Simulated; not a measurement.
# SrMoO3, mode at q = (-0.5, -0.5, -0.5) of 21.2i cm⁻¹, pattern of space group no. 140: energy from the parent against largest atomic shift, fitted and tested on a withheld row

System: SrMoO3, mode at q = (-0.5, -0.5, -0.5) of 21.2i cm⁻¹, pattern of space group no. 140, 2 Sr, 2 Mo and 6 O in the cell. Cell as run: a = 5.587, b = 5.587, c = 5.587 Å, angles 90.0, 60.0, 60.0°, 10 atoms. From the study “SrMoO3 (Pm-3m): a soft mode frozen in”.

Method: DFT PBEsol, scalar-relativistic, plane waves, PAW; PAW set soft_1. Settings shared by all rows: cutoff 420 eV, Methfessel-Paxton occupations, smearing width 0.2 eV. A phonon run warned that its eigensolver left some bands unconverged in a pass.

Computed values, one withheld:

```tsv
largest atomic shift (Å)	energy from the parent (meV/atom)
0	0.00
0.04	-0.01
0.08	0.00
0.14	0.27
0.22	?
0.32	10.05
```

Fit the rows given and predict the energy from the parent at largest atomic shift = 0.22 Å.

**Law.** Measured from the parent, where it is zero, the energy is expanded in even powers of the amplitude, as for a mode whose two signs are alike. In symbols, E = c2 u² + c4 u⁴ + c6 u⁶, with energy from the parent in meV/atom.

**Fit.** Least squares on 4 rows gives c2 = -6.8661, c4 = 1059.89 and c6 = -335.871.

```tsv
largest atomic shift (Å)	computed	fit	computed − fit
0.04	-0.01	-0.008	-0.002
0.08	0.00	-0.001	0.001
0.14	0.27	0.270	0.000
0.32	10.05	10.050	0.000
```

The quadratic term is negative, so the parent is unstable along this mode; the fit's minimum lies at u = 0.057 Å, 0.0111 meV/atom down.

**Prediction.** At largest atomic shift = 0.22 Å the law predicts 2.112 meV/atom. The computed value is 2.14 meV/atom, 0.028 above the prediction (1.3 % of it). The row lies between fitted rows, so this is an interpolation.

Measured cost of this study's runs, whether or not they are used above (SrMoO3, cutoff 420 eV), all on 4 threads of Arm Neoverse V2, shared host:

| run | level | atoms | k-mesh | q-mesh | runs | wall time |
| --- | --- | --- | --- | --- | --- | --- |
| SCF | PBEsol, spin-polarised | 5 | 8×8×8 | – | 1 | 2.7 s |
| SCF | PBEsol, spin-polarised | 10 | 8×8×8 | – | 1 | 28 s |
| SCF | PBEsol, spin-polarised | 10 | 8×8×4 | – | 1 | 21 s |
| SCF | PBEsol, spin-polarised | 5 | 4×4×4 | – | 1 | 1.5 s |
| cell relaxation | PBEsol | 5 | 6×6×6 | – | 1 | 3.6 s |
| cell relaxation | PBEsol | 5 | 10×10×10 | – | 1 | 6.8 s |
| cell relaxation | PBEsol | 5 | 12×12×12 | – | 1 | 9.6 s |
| DFPT phonons | PBEsol | 5 | 12×12×12 | – | 1 | 68 s |
| DFPT phonons | PBEsol | 5 | 12×12×12 | 4×4×4 | 1 | 30 min |
| SCF | PBEsol | 5 | 12×12×12 | – | 1 | 2.7 s |
| SCF | PBEsol | 10 | 10×10×10 | – | 6 | 5.5 to 11 s each |

[Logs are printed without paths, hosts, clocks, repeated set-up lines and the standing remarks that a program may print on its own settings, such as how far it seeks lower states.]

[Hosts, paths, dates, database ids (printed as entryN), source tags and the programs' standing remarks are cut or masked in the printed files.]
